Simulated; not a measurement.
# GaAs under uniaxial strain along [110], part 2 of 3

How do the gap, the valleys and the masses of GaAs change under stress along [110]? The cell was relaxed beforehand at this level; its volume lies 0.6 % over that of the starting entry.

DFT r2SCAN, spin-orbit coupling, plane waves, PAW; PAW set soft_1.

So far, gap on the ground-state mesh (eV): step 2 (tight relaxation) 0.866; step 4 (band edges, strain +0 %) 0.866; step 6 (band edges, strain -0.5 %) 0.872; step 8 (band edges, strain +0.5 %) 0.829.

## Step 10: Band edges, strain -1 %

input.yaml

```yaml
crystal:
  lattice:
    - [-0.0146491988, 2.8188006949, 2.8438756918]
    - [2.8188006949, -0.0146491988, 2.8438756918]
    - [2.8041514961, 2.8041514961, 0.0]
  atoms:
    - { symbol: Ga, position: [0.0006709544, 0.0006709544, -0.0006709544] }
    - { symbol: As, position: [0.7493290456, 0.7493290456, 0.7506709544] }
kpoints:
  mp_grid: { grid: [6, 6, 6] }
hamiltonian:
  xc: r2scan
  pseudopotentials: { kind: paw_fr, paw: { folder: soft_1 } }
scf:
  occupations: { method: gaussian, width: 0.01 }
  n_extra_bands: 16
output:
  eigenvalues: true
  eigenstates:
    kpoints:
      - [0.0, 0.0, 0.0]
      - [-1.8652e-05, 0.003589009, 0.003570357]
      - [0.003589009, -1.8652e-05, 0.003570357]
      - [0.003620935, 0.003620935, 0.0]
      - [0.002524623, 0.002524623, 0.005049247]
      - [-0.002551001, 0.002551001, 0.0]
      - [0.002547199, 0.0050982, 0.002524623]
      - [-0.002573577, -2.2575e-05, 0.002524623]
      [... 204 more points cut here ...]
magnetization:
  noncollinear: true
  spin_orbit: true
checkpoint:
  read: start.run
  write: ck
  compress: false
  write_wavefunctions: false
  write_every: 100000
```

The run is started by

```
$ dft run input.yaml --threads 4 --pin off --max-ram 9216MiB --backend cpu --events-out ev --progress --plain --runs-dir out
```

Numbers of over 12 decimals in the logs are rounded to 6 here.

Output:

```text
[...]
Crystal: 2 atoms, lattice volume = 45.192 Å³
Basis set: ecut = 500 eV, 1147 PW (Γ), exchange–correlation on 120×120×120 points (64 copies of the dense FFT grid, shifted against one another)
Bands: 44, of which v1, the nominal top of the filled ones, is band 28 counted from 1 (27 counted from 0)
Symmetry: 4 space group operations + 4 with time reversal
[...]
k-point 0: bands = [... 24 lower, 7.7550, 7.7550, 7.8209, 7.8209, 8.6937, 8.6937, 11.5928, 11.5928, ... 12 higher]
  k-point 1: bands = [... 24 lower, 7.1612, 7.1650, 7.3690, 7.3724, 9.6696, 9.6705, 12.2059, 12.2096, ... 12 higher]
  k-point 2: bands = [... 24 lower, 6.5897, 6.5910, 6.7936, 6.7965, 9.2253, 9.2262, 12.6657, 12.6657, ... 12 higher]
  k-point 45: bands = [... 24 lower, 4.8677, 4.8677, 5.0177, 5.0177, 9.4488, 9.4488, 9.7280, 9.7280, ... 12 higher]
[key lines of the parts left out:]
SCF converged after 3 iterations
Magnetization: |M| = 0.0000 μB,  M = (+0.0000, +0.0000, +0.0000) μB
Free energy (F): -8650.273779 eV
Fermi energy:    8.257317 eV
```

Wall time 70 s (4 threads of Intel Xeon at 2.50GHz (Skylake/Cascade Lake), shared host); peak memory 0.94 GiB.

Principal masses from central differences at 0.008 and 0.03 1/Å; none where several bands meet, where no mass tensor could be fitted or where the gap at the point is too small for a parabola; none for the valence maximum, since another band lies close below it and the curvature changes within a few kT or between the two step lengths. Band extrema:

| band | point | k1 | k2 | k3 | valleys in the zone | degeneracy | E - E_VBM (eV) | direct gap there (eV) | m1 (m_e) | m2 (m_e) | m3 (m_e) | DOS mass of one valley (m_e) | conductivity mass (m_e) | non-parabolicity (1/eV) |
| --- | --- | --- | --- | --- | --- | --- | --- | --- | --- | --- | --- | --- | --- | --- |
| conduction | Γ | 0 | 0 | 0 | 1 | 2 | 0.8729 | 0.8729 | 0.0509 | 0.0525 | 0.0533 | 0.0522 | 0.0522 | 1.1 |
| conduction | L | 0 | 0.5 | 0 | 2 | 2 | 1.282 | 2.471 | 0.107 | 0.113 | 1.72 | 0.275 | 0.16 | 0.39 |
| conduction | L | 0 | 0 | 0.5 | 2 | 2 | 1.18 | 2.432 | 0.108 | 0.11 | 1.68 | 0.272 | 0.158 | 0.41 |
| valence | Γ | 0 | 0 | 0 | 1 | 2 | 0 | 0.8729 | - | - | - | - | - | - |

The gap is 0.873 eV, +7 meV against the first member of the series.

## Step 11: Cell, strain +1 %

The cell differs from the one that the last finished run ended in (c 3.966 → 4.046 Å, α 60.3 → 59.7°, β 60.3 → 59.7°; other edges change by under 0.2 %).

input.yaml, the sections that differ from step 10:

```yaml
crystal:
  lattice:
    - [0.0146491988, 2.8461518225, 2.8210768256]
    - [2.8461518225, 0.0146491988, 2.8210768256]
    - [2.8608010213, 2.8608010213, 0.0]
  atoms:
    - { symbol: Ga, position: [0.0, 0.0, 0.0] }
    - { symbol: As, position: [0.75, 0.75, 0.75] }
scf:
  occupations: { method: gaussian, width: 0.02 }
output:
  forces: true
  stress: true
  eigenvalues: true
relax:
  adjacent_minimum: "off"
  f_tol: 0.001
  max_steps: 60
# kpoints, hamiltonian, magnetization: as in step 10
# checkpoint: removed
```

Output:

```text
[...]
Crystal: 2 atoms, lattice volume = 45.704 Å³
Basis set: ecut = 500 eV, 1183 PW (Γ), exchange–correlation on 120×120×120 points (64 copies of the dense FFT grid, shifted against one another)
Bands: 36, of which v1, the nominal top of the filled ones, is band 28 counted from 1 (27 counted from 0)
[...]
k-point 45: bands = [... 24 lower, 4.6806, 4.6806, 4.8250, 4.8250, 9.2359, 9.2359, 9.4695, 9.4695, ... 4 higher]
--- Relaxed structure (4 steps of the walk, 4 accepted, 0 SCFs on fresh bases) ---
  F+E_penalty+E_count = -8650.27385380 eV   max|allowed force component| = 3.471e-4 eV/Å
  atoms:
    - { symbol: Ga, position: [-0.000652192, -0.000652192, 0.000652192] }
    - { symbol: As, position: [0.750652, 0.750652, 0.749348] }
[key lines of the parts left out:]
SCF converged after 2 iterations
Magnetization: |M| = 0.0000 μB,  M = (+0.0000, +0.0000, +0.0000) μB
Free energy (F): -8650.273854 eV
Fermi energy:    8.058320 eV
P = ⅓ Tr σ = -0.3977 GPa (-3.977 kbar)
```

Run time: 87 s. Hardware: 4 threads; peak memory 0.81 GiB; 4.2 min of CPU time.

With a free strain of -0.03 % and -0.40 %, built into this cell, the stress on the free axes is gone.

## Step 12: Band edges, strain +1 %

input.yaml

```yaml
crystal:
  lattice:
    - [0.0146491988, 2.8461518225, 2.8210768256]
    - [2.8461518225, 0.0146491988, 2.8210768256]
    - [2.8608010213, 2.8608010213, 0.0]
  atoms:
    - { symbol: Ga, position: [-0.0006521919, -0.0006521919, 0.0006521919] }
    - { symbol: As, position: [0.7506521919, 0.7506521919, 0.7493478081] }
kpoints:
  mp_grid: { grid: [6, 6, 6] }
hamiltonian:
  xc: r2scan
  pseudopotentials: { kind: paw_fr, paw: { folder: soft_1 } }
scf:
  occupations: { method: gaussian, width: 0.01 }
  n_extra_bands: 16
output:
  eigenvalues: true
  eigenstates:
    kpoints:
      - [0.0, 0.0, 0.0]
      - [1.8652e-05, 0.003623833, 0.003642485]
      - [0.003623833, 1.8652e-05, 0.003642485]
      - [0.003591907, 0.003591907, 0.0]
      - [0.002575626, 0.002575626, 0.005151252]
      - [-0.002549248, 0.002549248, 0.0]
      - [0.00255305, 0.005102298, 0.002575626]
      - [-0.002526673, 2.2575e-05, 0.002575626]
      [... 204 more points cut here ...]
magnetization:
  noncollinear: true
  spin_orbit: true
checkpoint:
  read: start.run
  write: ck
  compress: false
  write_wavefunctions: false
  write_every: 100000
```

Output:

```text
[...]
Crystal: 2 atoms, lattice volume = 45.704 Å³
Basis set: ecut = 500 eV, 1183 PW (Γ), exchange–correlation on 120×120×120 points (64 copies of the dense FFT grid, shifted against one another)
Bands: 44, of which v1, the nominal top of the filled ones, is band 28 counted from 1 (27 counted from 0)
Symmetry: 4 space group operations + 4 with time reversal
[...]
k-point 0: bands = [... 24 lower, 7.6122, 7.6122, 7.6628, 7.6628, 8.4538, 8.4538, 11.4439, 11.4439, ... 12 higher]
  k-point 1: bands = [... 24 lower, 7.0544, 7.0579, 7.2627, 7.2660, 9.5362, 9.5371, 12.0642, 12.0720, ... 12 higher]
  k-point 2: bands = [... 24 lower, 6.5022, 6.5033, 6.7064, 6.7092, 9.1353, 9.1361, 12.5429, 12.5429, ... 12 higher]
  k-point 45: bands = [... 24 lower, 4.6806, 4.6806, 4.8250, 4.8250, 9.2359, 9.2359, 9.4695, 9.4695, ... 12 higher]
[key lines of the parts left out:]
SCF converged after 3 iterations
Magnetization: |M| = 0.0000 μB,  M = (+0.0000, +0.0000, +0.0000) μB
Free energy (F): -8650.273854 eV
Fermi energy:    8.058320 eV
```

Run time: 75 s. Hardware: 4 threads; peak memory 0.94 GiB.

Principal masses from central differences at 0.008 and 0.03 1/Å; none where several bands meet, where no mass tensor could be fitted or where the gap at the point is too small for a parabola; none for the valence maximum, since another band lies close below it and the curvature changes within a few kT or between the two step lengths. Band extrema:

| band | point | k1 | k2 | k3 | valleys in the zone | degeneracy | E - E_VBM (eV) | direct gap there (eV) | m1 (m_e) | m2 (m_e) | m3 (m_e) | DOS mass of one valley (m_e) | conductivity mass (m_e) | non-parabolicity (1/eV) |
| --- | --- | --- | --- | --- | --- | --- | --- | --- | --- | --- | --- | --- | --- | --- |
| conduction | Γ | 0 | 0 | 0 | 1 | 2 | 0.791 | 0.791 | 0.0469 | 0.0478 | 0.0491 | 0.0479 | 0.0479 | 1.2 |
| conduction | L | 0 | 0.5 | 0 | 2 | 2 | 1.151 | 2.368 | 0.106 | 0.111 | 1.68 | 0.271 | 0.158 | 0.41 |
| conduction | L | 0 | 0 | 0.5 | 2 | 2 | 1.258 | 2.433 | 0.109 | 0.11 | 1.72 | 0.274 | 0.159 | 0.4 |
| valence | Γ | 0 | 0 | 0 | 1 | 2 | 0 | 0.791 | - | - | - | - | - | - |

The gap is 0.791 eV, -75 meV against the first member of the series.

## Step 13: Cell, strain -1.5 %

The cell differs from the one that the last finished run ended in (c 4.046 → 3.946 Å, α 59.7 → 60.5°, β 59.7 → 60.5°; other edges change by under 0.2 %).

input.yaml, the sections that differ from step 12:

```yaml
crystal:
  lattice:
    - [-0.0219737981, 2.811962913, 2.8495754083]
    - [2.811962913, -0.0219737981, 2.8495754083]
    - [2.7899891148, 2.7899891148, 0.0]
  atoms:
    - { symbol: Ga, position: [0.0, 0.0, 0.0] }
    - { symbol: As, position: [0.75, 0.75, 0.75] }
scf:
  occupations: { method: gaussian, width: 0.02 }
output:
  forces: true
  stress: true
  eigenvalues: true
relax:
  adjacent_minimum: "off"
  f_tol: 0.001
  max_steps: 60
# kpoints, hamiltonian, magnetization: as in step 12
# checkpoint: removed
```

Output:

```text
[...]
Crystal: 2 atoms, lattice volume = 45.061 Å³
Basis set: ecut = 500 eV, 1155 PW (Γ), exchange–correlation on 120×120×120 points (64 copies of the dense FFT grid, shifted against one another)
Bands: 36, of which v1, the nominal top of the filled ones, is band 28 counted from 1 (27 counted from 0)
[...]
k-point 45: bands = [... 24 lower, 4.8896, 4.8896, 5.0960, 5.0960, 9.4734, 9.4734, 9.8263, 9.8263, ... 4 higher]
--- Relaxed structure (4 steps of the walk, 4 accepted, 0 SCFs on fresh bases) ---
  F+E_penalty+E_count = -8650.27150221 eV   max|allowed force component| = 5.556e-4 eV/Å
  atoms:
    - { symbol: Ga, position: [0.00101348, 0.00101348, -0.00101348] }
    - { symbol: As, position: [0.748987, 0.748987, 0.751013] }
[key lines of the parts left out:]
SCF converged after 2 iterations
Magnetization: |M| = 0.0000 μB,  M = (+0.0000, +0.0000, +0.0000) μB
Free energy (F): -8650.271502 eV
Fermi energy:    8.316667 eV
P = ⅓ Tr σ = 0.6408 GPa (6.408 kbar)
```

Elapsed: 95 s, on 4 threads; peak memory 0.82 GiB.

With a free strain of +0.05 % and +0.60 %, built into this cell, the stress on the free axes is gone.

## Step 14: Band edges, strain -1.5 %

input.yaml

```yaml
crystal:
  lattice:
    - [-0.0219737981, 2.811962913, 2.8495754083]
    - [2.811962913, -0.0219737981, 2.8495754083]
    - [2.7899891148, 2.7899891148, 0.0]
  atoms:
    - { symbol: Ga, position: [0.001013485, 0.001013485, -0.001013485] }
    - { symbol: As, position: [0.748986515, 0.748986515, 0.751013485] }
kpoints:
  mp_grid: { grid: [6, 6, 6] }
hamiltonian:
  xc: r2scan
  pseudopotentials: { kind: paw_fr, paw: { folder: soft_1 } }
scf:
  occupations: { method: gaussian, width: 0.01 }
  n_extra_bands: 16
output:
  eigenvalues: true
  eigenstates:
    kpoints:
      - [0.0, 0.0, 0.0]
      - [-2.7978e-05, 0.003580302, 0.003552324]
      - [0.003580302, -2.7978e-05, 0.003552324]
      - [0.003628192, 0.003628192, 0.0]
      - [0.002511873, 0.002511873, 0.005023745]
      - [-0.002551439, 0.002551439, 0.0]
      - [0.002545736, 0.005097175, 0.002511873]
      - [-0.002585303, -3.3863e-05, 0.002511873]
      [... 204 more points cut here ...]
magnetization:
  noncollinear: true
  spin_orbit: true
checkpoint:
  read: start.run
  write: ck
  compress: false
  write_wavefunctions: false
  write_every: 100000
```

Output:

```text
[...]
Crystal: 2 atoms, lattice volume = 45.061 Å³
Basis set: ecut = 500 eV, 1155 PW (Γ), exchange–correlation on 120×120×120 points (64 copies of the dense FFT grid, shifted against one another)
Bands: 44, of which v1, the nominal top of the filled ones, is band 28 counted from 1 (27 counted from 0)
Symmetry: 4 space group operations + 4 with time reversal
[...]
k-point 0: bands = [... 24 lower, 7.7775, 7.7775, 7.8820, 7.8820, 8.7514, 8.7514, 11.6162, 11.6162, ... 12 higher]
  k-point 1: bands = [... 24 lower, 7.1881, 7.1937, 7.3966, 7.4000, 9.7021, 9.7034, 12.2282, 12.2327, ... 12 higher]
  k-point 2: bands = [... 24 lower, 6.6111, 6.6132, 6.8181, 6.8211, 9.2485, 9.2498, 12.6952, 12.6953, ... 12 higher]
  k-point 45: bands = [... 24 lower, 4.8896, 4.8896, 5.0960, 5.0960, 9.4734, 9.4734, 9.8263, 9.8263, ... 12 higher]
[key lines of the parts left out:]
SCF converged after 3 iterations
Magnetization: |M| = 0.0000 μB,  M = (+0.0000, +0.0000, +0.0000) μB
Free energy (F): -8650.271502 eV
Fermi energy:    8.316665 eV
```

Wall time 53 s (4 threads); peak memory 0.94 GiB.

Principal masses from central differences at 0.008 and 0.03 1/Å; none where several bands meet, where no mass tensor could be fitted or where the gap at the point is too small for a parabola; none for the valence maximum, since another band lies close below it and the curvature changes within a few kT or between the two step lengths. Band extrema:

| band | point | k1 | k2 | k3 | valleys in the zone | degeneracy | E - E_VBM (eV) | direct gap there (eV) | m1 (m_e) | m2 (m_e) | m3 (m_e) | DOS mass of one valley (m_e) | conductivity mass (m_e) | non-parabolicity (1/eV) |
| --- | --- | --- | --- | --- | --- | --- | --- | --- | --- | --- | --- | --- | --- | --- |
| conduction | Γ | 0 | 0 | 0 | 1 | 2 | 0.8694 | 0.8694 | 0.051 | 0.0537 | 0.0547 | 0.0531 | 0.0531 | 1.1 |
| conduction | L | 0 | 0.5 | 0 | 2 | 2 | 1.291 | 2.477 | 0.106 | 0.115 | 1.72 | 0.276 | 0.161 | 0.38 |
| conduction | L | 0 | 0 | 0.5 | 2 | 2 | 1.139 | 2.428 | 0.108 | 0.11 | 1.68 | 0.271 | 0.158 | 0.4 |
| valence | Γ | 0 | 0 | 0 | 1 | 2 | 0 | 0.8694 | - | - | - | - | - | - |

The gap is 0.869 eV, +3 meV against the first member of the series.

## Step 15: Cell, strain +1.5 %

The cell differs from the one that the last finished run ended in (c 3.946 → 4.066 Å, α 60.5 → 59.5°, β 60.5 → 59.5°; other edges change by under 0.2 %).

input.yaml, the sections that differ from step 14:

```yaml
crystal:
  lattice:
    - [0.0216825541, 2.8532808485, 2.814855617]
    - [2.8532808485, 0.0216825541, 2.814855617]
    - [2.8749634026, 2.8749634026, 0.0]
  atoms:
    - { symbol: Ga, position: [0.0, 0.0, 0.0] }
    - { symbol: As, position: [0.75, 0.75, 0.75] }
scf:
  occupations: { method: gaussian, width: 0.02 }
output:
  forces: true
  stress: true
  eigenvalues: true
relax:
  adjacent_minimum: "off"
  f_tol: 0.001
  max_steps: 60
# kpoints, hamiltonian, magnetization: as in step 14
# checkpoint: removed
```

Output:

```text
[...]
Crystal: 2 atoms, lattice volume = 45.830 Å³
Basis set: ecut = 500 eV, 1187 PW (Γ), exchange–correlation on 120×120×120 points (64 copies of the dense FFT grid, shifted against one another)
Bands: 36, of which v1, the nominal top of the filled ones, is band 28 counted from 1 (27 counted from 0)
[...]
k-point 45: bands = [... 24 lower, 4.6106, 4.6106, 4.8019, 4.8019, 9.1505, 9.1505, 9.4384, 9.4384, ... 4 higher]
--- Relaxed structure (4 steps of the walk, 4 accepted, 0 SCFs on fresh bases) ---
  F+E_penalty+E_count = -8650.27176072 eV   max|allowed force component| = 5.041e-4 eV/Å
  atoms:
    - { symbol: Ga, position: [-0.000958569, -0.000958569, 0.000958569] }
    - { symbol: As, position: [0.750959, 0.750959, 0.749041] }
[key lines of the parts left out:]
SCF converged after 2 iterations
Magnetization: |M| = 0.0000 μB,  M = (+0.0000, +0.0000, +0.0000) μB
Free energy (F): -8650.271761 eV
Fermi energy:    8.015378 eV
P = ⅓ Tr σ = -0.5913 GPa (-5.913 kbar)
```

It took 1.7 min on 4 threads; peak memory 0.82 GiB; 4.7 min of CPU time.

With a free strain of -0.03 % and -0.62 %, built into this cell, the stress on the free axes is gone.

## Step 16: Band edges, strain +1.5 %

input.yaml

```yaml
crystal:
  lattice:
    - [0.0216825541, 2.8532808485, 2.814855617]
    - [2.8532808485, 0.0216825541, 2.814855617]
    - [2.8749634026, 2.8749634026, 0.0]
  atoms:
    - { symbol: Ga, position: [-0.0009585691, -0.0009585691, 0.0009585691] }
    - { symbol: As, position: [0.7509585691, 0.7509585691, 0.7490414309] }
kpoints:
  mp_grid: { grid: [6, 6, 6] }
hamiltonian:
  xc: r2scan
  pseudopotentials: { kind: paw_fr, paw: { folder: soft_1 } }
scf:
  occupations: { method: gaussian, width: 0.01 }
  n_extra_bands: 16
output:
  eigenvalues: true
  eigenstates:
    kpoints:
      - [0.0, 0.0, 0.0]
      - [2.7607e-05, 0.00363291, 0.003660517]
      - [0.00363291, 2.7607e-05, 0.003660517]
      - [0.003583985, 0.003583985, 0.0]
      - [0.002588376, 0.002588376, 0.005176753]
      - [-0.002549334, 0.002549334, 0.0]
      - [0.002553782, 0.005103116, 0.002588376]
      - [-0.002514739, 3.4595e-05, 0.002588376]
      [... 204 more points cut here ...]
magnetization:
  noncollinear: true
  spin_orbit: true
checkpoint:
  read: start.run
  write: ck
  compress: false
  write_wavefunctions: false
  write_every: 100000
```

Output:

```text
[...]
Crystal: 2 atoms, lattice volume = 45.830 Å³
Basis set: ecut = 500 eV, 1187 PW (Γ), exchange–correlation on 120×120×120 points (64 copies of the dense FFT grid, shifted against one another)
Bands: 44, of which v1, the nominal top of the filled ones, is band 28 counted from 1 (27 counted from 0)
Symmetry: 4 space group operations + 4 with time reversal
[...]
k-point 0: bands = [... 24 lower, 7.5681, 7.5681, 7.6388, 7.6388, 8.3919, 8.3919, 11.3987, 11.3987, ... 12 higher]
  k-point 1: bands = [... 24 lower, 7.0270, 7.0323, 7.2364, 7.2397, 9.5009, 9.5023, 12.0076, 12.0196, ... 12 higher]
  k-point 2: bands = [... 24 lower, 6.4787, 6.4802, 6.6870, 6.6898, 9.1120, 9.1133, 12.5106, 12.5106, ... 12 higher]
  k-point 45: bands = [... 24 lower, 4.6106, 4.6106, 4.8019, 4.8019, 9.1505, 9.1505, 9.4384, 9.4384, ... 12 higher]
[key lines of the parts left out:]
SCF converged after 3 iterations
Magnetization: |M| = 0.0000 μB,  M = (+0.0000, +0.0000, +0.0000) μB
Free energy (F): -8650.271761 eV
Fermi energy:    8.015376 eV
```

Wall time 69 s (4 threads); peak memory 0.95 GiB; 4.3 min of CPU time.

Principal masses from central differences at 0.008 and 0.03 1/Å; none where several bands meet, where no mass tensor could be fitted or where the gap at the point is too small for a parabola; none for the valence maximum, since another band lies close below it and the curvature changes within a few kT or between the two step lengths. Band extrema:

| band | point | k1 | k2 | k3 | valleys in the zone | degeneracy | E - E_VBM (eV) | direct gap there (eV) | m1 (m_e) | m2 (m_e) | m3 (m_e) | DOS mass of one valley (m_e) | conductivity mass (m_e) | non-parabolicity (1/eV) |
| --- | --- | --- | --- | --- | --- | --- | --- | --- | --- | --- | --- | --- | --- | --- |
| conduction | Γ | 0 | 0 | 0 | 1 | 2 | 0.7531 | 0.7531 | 0.0452 | 0.0467 | 0.0486 | 0.0468 | 0.0468 | 1.3 |
| conduction | L | 0 | 0.5 | 0 | 2 | 2 | 1.102 | 2.327 | 0.105 | 0.112 | 1.67 | 0.269 | 0.157 | 0.4 |
| conduction | L | 0 | 0 | 0.5 | 2 | 2 | 1.261 | 2.428 | 0.108 | 0.11 | 1.73 | 0.274 | 0.159 | 0.4 |
| valence | Γ | 0 | 0 | 0 | 1 | 2 | 0 | 0.7531 | - | - | - | - | - | - |

The gap is 0.753 eV, -113 meV against the first member of the series.

(Continued in part 3 of 3.)

[Launcher and loader lines and one remark on files are left out of these logs.]

[Logs are printed without paths, hosts, clocks, repeated set-up lines and the standing remarks that a program may print on its own settings, such as how far it seeks lower states.]

[Hosts, paths, dates, database ids (printed as entryN), source tags and the programs' standing remarks are cut or masked in the printed files.]
